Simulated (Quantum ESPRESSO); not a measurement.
Consider PbF2 (Fluorocronite), space group Fm-3m.

```xyz
3
Lattice="-2.9056 0.0000 2.9056 0.0000 2.9056 2.9056 -2.9056 2.9056 0.0000" Properties=species:S:1:pos:R:3 pbc="T T T"
Pb    0.0000    0.0000    0.0000
F    -4.3583    4.3583    4.3583
F    -1.4528    1.4528    1.4528
```

Computed with Quantum ESPRESSO 7.5: DFT LDA, scalar-relativistic, plane waves, PseudoDojo norm-conserving pseudopotentials. Run with cutoff 92 Ry, 8×8×8 k-mesh, fixed occupations, acoustic sum rule “simple”.

Degenerate modes summed, no LO-TO term.

The database entry behind the starting cell differs from later determinations by our own check (0.1 to 0.3 % short, probably kX units), so it need not match the best structure at ambient conditions.

Question: Predict the infrared spectrum.

3 atoms give 6 optical modes at Γ; symmetry groups them and decides which can show, and 1 distinct line is stronger than 1 % of the strongest. The crystal has an inversion centre, so only odd (u) modes absorb infrared light. The strongest infrared line lies at 131 cm⁻¹ (T1u).

Infrared lines, with heights relative to the strongest:

| position (cm⁻¹) | lines merged | label | IR intensity, relative |
| --- | --- | --- | --- |
| 131 | 3 | T1u | 100 |
| 262 | 3 | T2g | 0.0 |

Wall times in the study that this comes from, which may hold more runs than are used here (LDA, PbF2, 3 atoms, k-mesh 8×8×8, cutoff 92 Ry), on shared hosts:

| program | run | hardware | wall time |
| --- | --- | --- | --- |
| Quantum ESPRESSO's pw.x | SCF | 4 MPI ranks of Intel Xeon Platinum 8259CL at 2.50GHz (Skylake/Cascade Lake) | 16 s |
| Quantum ESPRESSO's ph.x | phonons by linear response | 4 MPI ranks of Intel Xeon Platinum 8259CL at 2.50GHz (Skylake/Cascade Lake) | 6.3 min |
| Quantum ESPRESSO's dynmat.x | zone-centre modes, IR and Raman | 1 thread of Intel Xeon Platinum 8259CL at 2.50GHz (Skylake/Cascade Lake) | 0.61 s |

Each time is that of one step. Some steps read the files of earlier runs, which need not all be listed here.

[Host names and launcher messages were left out of these logs when they were recorded.]

[Logs are printed without paths, hosts, clocks, repeated set-up lines and the standing remarks that a program may print on its own settings, such as how far it seeks lower states.]

[Hosts, paths, dates, database ids (printed as entryN), source tags and the programs' standing remarks are cut or masked in the printed files.]
